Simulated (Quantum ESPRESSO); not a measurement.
# LiF: deformation potentials from strained cells

Aim: how do the band edges of LiF move and split under small strains? The cell was relaxed beforehand at this level; its volume lies 5.3 % under that of the starting entry.

Method: DFT LDA, scalar-relativistic, plane waves, PseudoDojo stringent norm-conserving pseudopotentials, in Quantum ESPRESSO 7.5.

**1. Starting point**

It takes space group P6_3mc (No. 186, hexagonal). The conventional cell has a = 3.029 Å, b = 3.029 Å, c = 4.649 Å, α = 90.00°, β = 90.00°, γ = 120.00°. Nearest to Li lie 4 F at 1.82 to 1.83 Å. F has 4 Li at 1.82 to 1.83 Å nearest. Farther neighbours and most contacts between anions are not listed.

**2. Ground state**

The self-consistent density of the unstrained cell, on which its band runs build.

scf.in

```
&CONTROL
  calculation = 'scf'
  prefix      = 'x'
  outdir      = './tmp'
  pseudo_dir  = './pseudo'
  tprnfor     = .true.
  tstress     = .true.
/
&SYSTEM
  ibrav       = 0
  nat         = 4
  ntyp        = 2
  ecutwfc     = 96.0
  occupations = 'fixed'
  nbnd        = 12
/
&ELECTRONS
  conv_thr         = 1.0d-12
  mixing_beta      = 0.7
  electron_maxstep = 100
/
ATOMIC_SPECIES
 Li      6.9400  Li.upf
 F      18.9984  F.upf
CELL_PARAMETERS angstrom
     3.028926639    0.000000000    0.000000000
    -1.514463319    2.623127416    0.000000000
     0.000000000    0.000000000    4.648956486
ATOMIC_POSITIONS crystal
 Li     0.333333333   0.666666667   0.384222858
 Li     0.666666667   0.333333333   0.884222858
 F      0.333333333   0.666666667   0.990775142
 F      0.666666667   0.333333333   0.490775142
K_POINTS automatic
 9 9 4 0 0 0
```

Launch:

```bash
> OMP_NUM_THREADS=1 mpirun -n 4 pw.x -nk 4 -in scf.in > scf.out
```

What it wrote:

```text
Program PWSCF v.7.5

     This program is part of the open-source Quantum ESPRESSO suite
     for quantum simulation of materials; please cite
         "P. Giannozzi et al., J. Phys.:Condens. Matter 21 395502 (2009);
         "P. Giannozzi et al., J. Phys.:Condens. Matter 29 465901 (2017);
         "P. Giannozzi et al., J. Chem. Phys. 152 154105 (2020);
     in publications or presentations arising from this work. More details at

     Message from routine setup:
[...]
Total force =     0.000007     Total SCF correction =     0.000000

     Computing stress (Cartesian axis) and pressure

          total   stress  (Ry/bohr**3)                   (kbar)     P=       -0.19
  -0.00000115   0.00000000   0.00000000           -0.17        0.00        0.00
   0.00000000  -0.00000115   0.00000000            0.00       -0.17        0.00
   0.00000000   0.00000000  -0.00000148            0.00        0.00       -0.22

     Writing all to output data dir ./tmp/x.save/ :
     XML data file, charge density, pseudopotentials, collected wavefunctions

   JOB DONE.
[key lines of the parts left out:]
!    total energy              =    -127.70519509 Ry
convergence has been achieved in   9 iterations
```

The job ended after 7.2 s (4 MPI ranks of Arm Neoverse V1, shared host; peak memory 0.08 GiB; 28 s of CPU time).

A gap read on the k-mesh alone can miss the band edges.

Numbers from this step:

```yaml
free_energy: -1737.5177 eV
energy_per_atom: -434.3794 eV
volume_per_atom: 9.234 Å³
pressure: -0.01867 GPa
gap_on_the_ground_state_mesh: 7.873 eV
```

At this level the gap is 7.87 eV on the k-mesh of the self-consistent run, which can miss the band edges.

**3. Curvature at the band edges**

The curvature is taken from levels at small steps around each extremum, in 13 directions and at two step lengths.

bands.in

```
&CONTROL
  verbosity = 'high'
  calculation = 'bands'
  prefix      = 'x'
  outdir      = './tmp'
  pseudo_dir  = './pseudo'
/
&SYSTEM
  nbnd = 20
  ibrav       = 0
  nat         = 4
  ntyp        = 2
  ecutwfc     = 96.0
  occupations = 'fixed'
/
&ELECTRONS
  diago_full_acc = .true.
  diago_thr_init = 1.0d-9
  conv_thr         = 1.0d-12
  mixing_beta      = 0.7
  electron_maxstep = 100
/
ATOMIC_SPECIES
 Li      6.9400  Li.upf
 F      18.9984  F.upf
CELL_PARAMETERS angstrom
     3.028926639    0.000000000    0.000000000
    -1.514463319    2.623127416    0.000000000
     0.000000000    0.000000000    4.648956486
ATOMIC_POSITIONS crystal
 Li     0.333333333   0.666666667   0.384222858
 Li     0.666666667   0.333333333   0.884222858
 F      0.333333333   0.666666667   0.990775142
 F      0.666666667   0.333333333   0.490775142
K_POINTS crystal
 106
   0.000000000  0.000000000  0.000000000 1
   0.003856549 -0.001928275  0.000000000 1
   0.000000000  0.003339870  0.000000000 1
   0.000000000  0.000000000  0.005919235 1
   0.002726992  0.000998148  0.000000000 1
   0.002726992 -0.003725140  0.000000000 1
   0.002726992 -0.001363496  0.004185531 1
   0.002726992 -0.001363496 -0.004185531 1
      [... 98 more points cut here ...]
```

Launch:

```bash
> OMP_NUM_THREADS=1 mpirun -n 4 pw.x -nk 4 -in bands.in > bands.out
```

What it wrote:

```text
[banner, memory and clock lines left out]
Program PWSCF v.7.5

     Atomic positions and unit cell read from directory:
     ./tmp/x.save/

     Message from routine setup:
     using ibrav=0 with symmetry is DISCOURAGED, use correct ibrav instead

     G-vector sticks info

     bravais-lattice index     =            0
     lattice parameter (alat)  =       5.7238  a.u.
     unit-cell volume          =     249.2644 (a.u.)^3
     number of atoms/cell      =            4
     number of atomic types    =            2
     number of electrons       =        20.00
[...]
18.8922  20.1729  23.1879  23.9258

          k = 0.0000 0.0039 0.0000 (  3945 PWs)   bands (ev):

[...]
18.8922  20.1729  23.1879  23.9258

          k = 0.0000 0.0000 0.0039 (  3945 PWs)   bands (ev):

[...]
18.8917  20.1716  23.1946  23.9274

     [... levels at further points cut ...]
          k = 0.0083-0.0083-0.0083 (  3957 PWs)   bands (ev):

   -39.9152 -39.8464 -19.9190 -19.6179  -3.3169  -1.4248  -1.4244  -1.0342
    -1.0326  -0.7898   7.0886  11.4965  14.9686  17.6732  17.6786  18.8928
    18.8932  20.1664  23.1573  23.9188

     XML data file, pseudopotentials, collected wavefunctions
```

Wall time 15 s (4 MPI ranks); peak memory 0.09 GiB.

Numbers from this step:

| Property | Result |
| --- | --- |
| gap | 7.873 eV |
| least direct gap at the extrema | 7.873 eV |

Principal masses from central differences at 0.008 and 0.03 1/Å; none where several bands meet, where no mass tensor could be fitted or where the gap at the point is too small for a parabola; 0.04 and 0.08 1/Å away from Γ, extrapolated to zero step, since the plane-wave count jumps with k. Band extrema:

```
      band  point  k1  k2  k3  valleys in the zone  degeneracy  E - E_VBM (eV)  direct gap there (eV)  m1 (m_e)  m2 (m_e)  m3 (m_e)  DOS mass of one valley (m_e)  conductivity mass (m_e)  non-parabolicity (1/eV)
conduction      Γ   0   0   0                    1           1           7.873                  7.873     0.853     0.887     0.887                         0.876                    0.875                        -
   valence      Γ   0   0   0                    1           1               0                  7.873     0.999      6.31      6.31                          3.41                     2.28                        -
```

The refined gap is 7.873 eV, within a few meV of the value on the ground-state mesh.

**4. Ground state of the strained cell: uniform, +1 %**

Uniform scaling of the cell gives the volume potentials and the stiffness against it.

The cell differs from the one that the last finished run ended in (a 3.029 → 3.059 Å, b 3.029 → 3.059 Å, c 4.649 → 4.695 Å).

relax.in

```
&CONTROL
  calculation   = 'relax'
  prefix        = 'x'
  outdir        = './tmp'
  pseudo_dir    = './pseudo'
  tprnfor       = .true.
  tstress       = .true.
  forc_conv_thr = 1.5d-04
  etot_conv_thr = 1.0d-06
  nstep         = 40
/
&SYSTEM
  ibrav       = 0
  nat         = 4
  ntyp        = 2
  ecutwfc     = 96.0
  occupations = 'fixed'
  nbnd        = 12
/
&ELECTRONS
  conv_thr         = 1.0d-10
  mixing_beta      = 0.7
  electron_maxstep = 100
/
&IONS
/
ATOMIC_SPECIES
 Li      6.9400  Li.upf
 F      18.9984  F.upf
CELL_PARAMETERS angstrom
     3.059215906    0.000000000    0.000000000
    -1.529607953    2.649358690    0.000000000
     0.000000000    0.000000000    4.695446051
ATOMIC_POSITIONS crystal
 Li     0.333333333   0.666666667   0.384222858
 Li     0.666666667   0.333333333   0.884222858
 F      0.333333333   0.666666667   0.990775142
 F      0.666666667   0.333333333   0.490775142
K_POINTS automatic
 6 6 4 0 0 0
```

Launch:

```bash
> OMP_NUM_THREADS=1 mpirun -n 4 pw.x -nk 4 -in relax.in > relax.out
```

What it wrote:

```text
[banner, memory and clock lines left out]
Program PWSCF v.7.5

     Message from routine setup:
     using ibrav=0 with symmetry is DISCOURAGED, use correct ibrav instead

     G-vector sticks info

     bravais-lattice index     =            0
     lattice parameter (alat)  =       5.7811  a.u.
     unit-cell volume          =     256.8173 (a.u.)^3
     number of atoms/cell      =            4
     number of atomic types    =            2
     number of electrons       =        20.00
[...]
bfgs converged in   5 scf cycles and   4 bfgs steps
     (criteria: energy <  1.0E-06 Ry, force <  1.5E-04 Ry/Bohr)

     End of BFGS Geometry Optimization

     Final energy             =    -127.7047225986 Ry

     File ./tmp/x.bfgs deleted, as requested
Begin final coordinates

ATOMIC_POSITIONS (crystal)
[...]
F                0.3333333330        0.6666666670        0.9909939472
F                0.6666666670        0.3333333330        0.4909939472
End final coordinates

     XML data file, charge density, pseudopotentials, collected wavefunctions
[key lines of the parts left out:]
!    total energy              =    -127.70472260 Ry
convergence has been achieved in   5 iterations
```

Run time: 16 s. Hardware: 4 MPI ranks; peak memory 0.31 GiB; 62 s of CPU time.

Hardly anything moved in the relaxation; the energy changed by under 0.2 meV an atom.

**5. Strained cell: uniform, +1 %**

The levels at the band extrema in this cell.

bands.in

```
&CONTROL
  verbosity = 'high'
  calculation   = 'bands'
  prefix        = 'x'
  outdir        = './tmp'
  pseudo_dir    = './pseudo'
/
&SYSTEM
  nbnd = 17
  ibrav       = 0
  nat         = 4
  ntyp        = 2
  ecutwfc     = 96.0
  occupations = 'fixed'
/
&ELECTRONS
  diago_full_acc = .true.
  diago_thr_init = 1.0d-9
  conv_thr         = 1.0d-10
  mixing_beta      = 0.7
  electron_maxstep = 100
/
ATOMIC_SPECIES
 Li      6.9400  Li.upf
 F      18.9984  F.upf
CELL_PARAMETERS angstrom
     3.059215906    0.000000000    0.000000000
    -1.529607953    2.649358690    0.000000000
     0.000000000    0.000000000    4.695446051
ATOMIC_POSITIONS crystal
 Li     0.333333333   0.666666667   0.384004053
 Li     0.666666667   0.333333333   0.884004053
 F      0.333333333   0.666666667   0.990993947
 F      0.666666667   0.333333333   0.490993947
K_POINTS crystal
 2
   0.000000000  0.000000000  0.000000000 1
   0.000000000  0.000000000  0.000000000 1
```

Launch:

```bash
> OMP_NUM_THREADS=1 mpirun -n 4 pw.x -nk 4 -in bands.in > bands.out
```

What it wrote:

```text
[banner, memory and clock lines left out]
Program PWSCF v.7.5

     Atomic positions and unit cell read from directory:
     ./tmp/x.save/

     Message from routine setup:
     using ibrav=0 with symmetry is DISCOURAGED, use correct ibrav instead

     Message from routine divide_et_impera:
     suboptimal parallelization: some nodes have no k-points

     G-vector sticks info

     bravais-lattice index     =            0
     lattice parameter (alat)  =       5.7811  a.u.
     unit-cell volume          =     256.8173 (a.u.)^3
     number of atoms/cell      =            4
[...]
Davidson diagonalization with overlap

     Computing kpt #:     1  of     1 on this pool

     ethr =  1.00E-09,  avg # of iterations = 18.0

     End of band structure calculation

          k = 0.0000 0.0000 0.0000 (  4077 PWs)   bands (ev):

   -40.1815 -40.1209 -20.0686 -19.7818  -3.4177  -1.5982  -1.5982  -1.2229
    -1.2229  -0.9909   6.7178  11.0959  14.4642  17.2548  17.2548  18.4160
    18.4160

          k = 0.0000 0.0000 0.0000 (  4077 PWs)   bands (ev):

   -40.1815 -40.1209 -20.0686 -19.7818  -3.4177  -1.5982  -1.5982  -1.2229
    -1.2229  -0.9909   6.7178  11.0959  14.4642  17.2548  17.2548  18.4160
    18.4160

     XML data file, pseudopotentials, collected wavefunctions
```

Run time: 1.2 s. Hardware: 4 MPI ranks; peak memory 0.31 GiB; 4.3 s of CPU time.

From the highest filled level of the list; bands 1 to 10 are filled. Levels at the listed points:

```
k1  k2  k3  band 8 (eV)  band 9 (eV)  band 10 (eV)  band 11 (eV)  band 12 (eV)  band 13 (eV)
 0   0   0       -0.232       -0.232             0         7.709         12.09         15.46
 0   0   0       -0.232       -0.232             0         7.709         12.09         15.46
```

**6. Ground state of the strained cell: uniform, -1 %**

The opposite sign, so that central differences cancel the even orders.

The cell differs from the one that the last finished run ended in (a 3.059 → 2.999 Å, b 3.059 → 2.999 Å, c 4.695 → 4.602 Å).

Changes to relax.in since step 4:

```diff
@@ -30,5 +30,5 @@
 CELL_PARAMETERS angstrom
-     3.059215906    0.000000000    0.000000000
-    -1.529607953    2.649358690    0.000000000
-     0.000000000    0.000000000    4.695446051
+     2.998637373    0.000000000    0.000000000
+    -1.499318686    2.596896142    0.000000000
+     0.000000000    0.000000000    4.602466921
 ATOMIC_POSITIONS crystal
```

Launch:

```bash
> OMP_NUM_THREADS=1 mpirun -n 4 pw.x -nk 4 -in relax.in > relax.out
```

What it wrote:

```text
[banner, memory and clock lines left out]
Program PWSCF v.7.5

     Message from routine setup:
     using ibrav=0 with symmetry is DISCOURAGED, use correct ibrav instead

     G-vector sticks info

     bravais-lattice index     =            0
     lattice parameter (alat)  =       5.6666  a.u.
     unit-cell volume          =     241.8610 (a.u.)^3
     number of atoms/cell      =            4
     number of atomic types    =            2
     number of electrons       =        20.00
[...]
bfgs converged in   4 scf cycles and   3 bfgs steps
     (criteria: energy <  1.0E-06 Ry, force <  1.5E-04 Ry/Bohr)

     End of BFGS Geometry Optimization

     Final energy             =    -127.7046674146 Ry

     File ./tmp/x.bfgs deleted, as requested
Begin final coordinates

ATOMIC_POSITIONS (crystal)
[...]
F                0.3333333330        0.6666666670        0.9906251381
F                0.6666666670        0.3333333330        0.4906251381
End final coordinates

     XML data file, charge density, pseudopotentials, collected wavefunctions
[key lines of the parts left out:]
!    total energy              =    -127.70466741 Ry
convergence has been achieved in   5 iterations
```

The job ended after 12 s (4 MPI ranks; peak memory 0.31 GiB; 46 s of CPU time).

No atom moved by 0.005 Å in the relaxation.

**7. Strained cell: uniform, -1 %**

bands.in

```
&CONTROL
  verbosity = 'high'
  calculation   = 'bands'
  prefix        = 'x'
  outdir        = './tmp'
  pseudo_dir    = './pseudo'
/
&SYSTEM
  nbnd = 17
  ibrav       = 0
  nat         = 4
  ntyp        = 2
  ecutwfc     = 96.0
  occupations = 'fixed'
/
&ELECTRONS
  diago_full_acc = .true.
  diago_thr_init = 1.0d-9
  conv_thr         = 1.0d-10
  mixing_beta      = 0.7
  electron_maxstep = 100
/
ATOMIC_SPECIES
 Li      6.9400  Li.upf
 F      18.9984  F.upf
CELL_PARAMETERS angstrom
     2.998637373    0.000000000    0.000000000
    -1.499318686    2.596896142    0.000000000
     0.000000000    0.000000000    4.602466921
ATOMIC_POSITIONS crystal
 Li     0.333333333   0.666666667   0.384372862
 Li     0.666666667   0.333333333   0.884372862
 F      0.333333333   0.666666667   0.990625138
 F      0.666666667   0.333333333   0.490625138
K_POINTS crystal
 2
   0.000000000  0.000000000  0.000000000 1
   0.000000000  0.000000000  0.000000000 1
```

Launch:

```bash
> OMP_NUM_THREADS=1 mpirun -n 4 pw.x -nk 4 -in bands.in > bands.out
```

What it wrote:

```text
[banner, memory and clock lines left out]
Program PWSCF v.7.5

     Atomic positions and unit cell read from directory:
     ./tmp/x.save/

     Message from routine setup:
     using ibrav=0 with symmetry is DISCOURAGED, use correct ibrav instead

     Message from routine divide_et_impera:
     suboptimal parallelization: some nodes have no k-points

     G-vector sticks info

     bravais-lattice index     =            0
     lattice parameter (alat)  =       5.6666  a.u.
     unit-cell volume          =     241.8610 (a.u.)^3
     number of atoms/cell      =            4
[...]
Davidson diagonalization with overlap

     Computing kpt #:     1  of     1 on this pool

     ethr =  1.00E-09,  avg # of iterations = 18.0

     End of band structure calculation

          k = 0.0000 0.0000 0.0000 (  3825 PWs)   bands (ev):

   -39.6435 -39.5652 -19.7612 -19.4451  -3.2132  -1.2402  -1.2402  -0.8316
    -0.8316  -0.5761   7.4687  11.9181  15.4892  18.1149  18.1149  19.3840
    19.3840

          k = 0.0000 0.0000 0.0000 (  3825 PWs)   bands (ev):

   -39.6435 -39.5652 -19.7612 -19.4451  -3.2132  -1.2402  -1.2402  -0.8316
    -0.8316  -0.5761   7.4687  11.9181  15.4892  18.1149  18.1149  19.3840
    19.3840

     XML data file, pseudopotentials, collected wavefunctions
```

Run time: 1.1 s. Hardware: 4 MPI ranks; peak memory 0.31 GiB.

From the highest filled level of the list; bands 1 to 10 are filled. Levels at the listed points:

```
k1  k2  k3  band 8 (eV)  band 9 (eV)  band 10 (eV)  band 11 (eV)  band 12 (eV)  band 13 (eV)
 0   0   0      -0.2554      -0.2554             0         8.045         12.49         16.07
 0   0   0      -0.2554      -0.2554             0         8.045         12.49         16.07
```

**8. Ground state of the strained cell: along x, +1 %**

A stretch along x gives the potentials and stresses for that axis.

The cell differs from the one that the last finished run ended in (a 2.999 → 3.059 Å, b 2.999 → 3.037 Å, c 4.602 → 4.649 Å, γ 120.0 → 120.2°).

Changes to relax.in since step 6:

```diff
@@ -30,5 +30,5 @@
 CELL_PARAMETERS angstrom
-     2.998637373    0.000000000    0.000000000
-    -1.499318686    2.596896142    0.000000000
-     0.000000000    0.000000000    4.602466921
+     3.059215906    0.000000000    0.000000000
+    -1.529607953    2.623127416    0.000000000
+     0.000000000    0.000000000    4.648956486
 ATOMIC_POSITIONS crystal
```

Launch:

```bash
> OMP_NUM_THREADS=1 mpirun -n 4 pw.x -nk 4 -in relax.in > relax.out
```

What it wrote:

```text
[banner, memory and clock lines left out]
Program PWSCF v.7.5

     Message from routine setup:
     using ibrav=0 with symmetry is DISCOURAGED, use correct ibrav instead

     G-vector sticks info

     bravais-lattice index     =            0
     lattice parameter (alat)  =       5.7811  a.u.
     unit-cell volume          =     251.7570 (a.u.)^3
     number of atoms/cell      =            4
     number of atomic types    =            2
     number of electrons       =        20.00
[...]
bfgs converged in   6 scf cycles and   5 bfgs steps
     (criteria: energy <  1.0E-06 Ry, force <  1.5E-04 Ry/Bohr)

     End of BFGS Geometry Optimization

     Final energy             =    -127.7051192515 Ry

     File ./tmp/x.bfgs deleted, as requested
Begin final coordinates

ATOMIC_POSITIONS (crystal)
[...]
F                0.3324920739        0.6649841488        0.9902077921
F                0.6675079261        0.3350158512        0.4902077921
End final coordinates

     XML data file, charge density, pseudopotentials, collected wavefunctions
[key lines of the parts left out:]
!    total energy              =    -127.70511925 Ry
convergence has been achieved in   4 iterations
```

The job ended after 30 s (4 MPI ranks; peak memory 0.31 GiB; 2 min of CPU time).

Step by step:

```
step  energy less that of the first step (eV)  largest force (eV/Å)
   1                                   0.0000                0.0419
   2                                  -0.0001                0.0348
   3                                  -0.0002                0.0270
   4                                  -0.0003                0.0155
   5                                  -0.0004                0.0032
   6                                  -0.0004                0.0028
```

From the first step to the last the energy fell by 0.000 eV, and the largest move was 0.005 Å (F3 and 1 other atom alike).

(Continued in part 2 of 3.)

[Launcher and loader lines and one remark on files are left out of these logs.]

[Logs are printed without paths, hosts, clocks, repeated set-up lines and the standing remarks that a program may print on its own settings, such as how far it seeks lower states.]

[Hosts, paths, dates, database ids (printed as entryN), source tags and the programs' standing remarks are cut or masked in the printed files.]
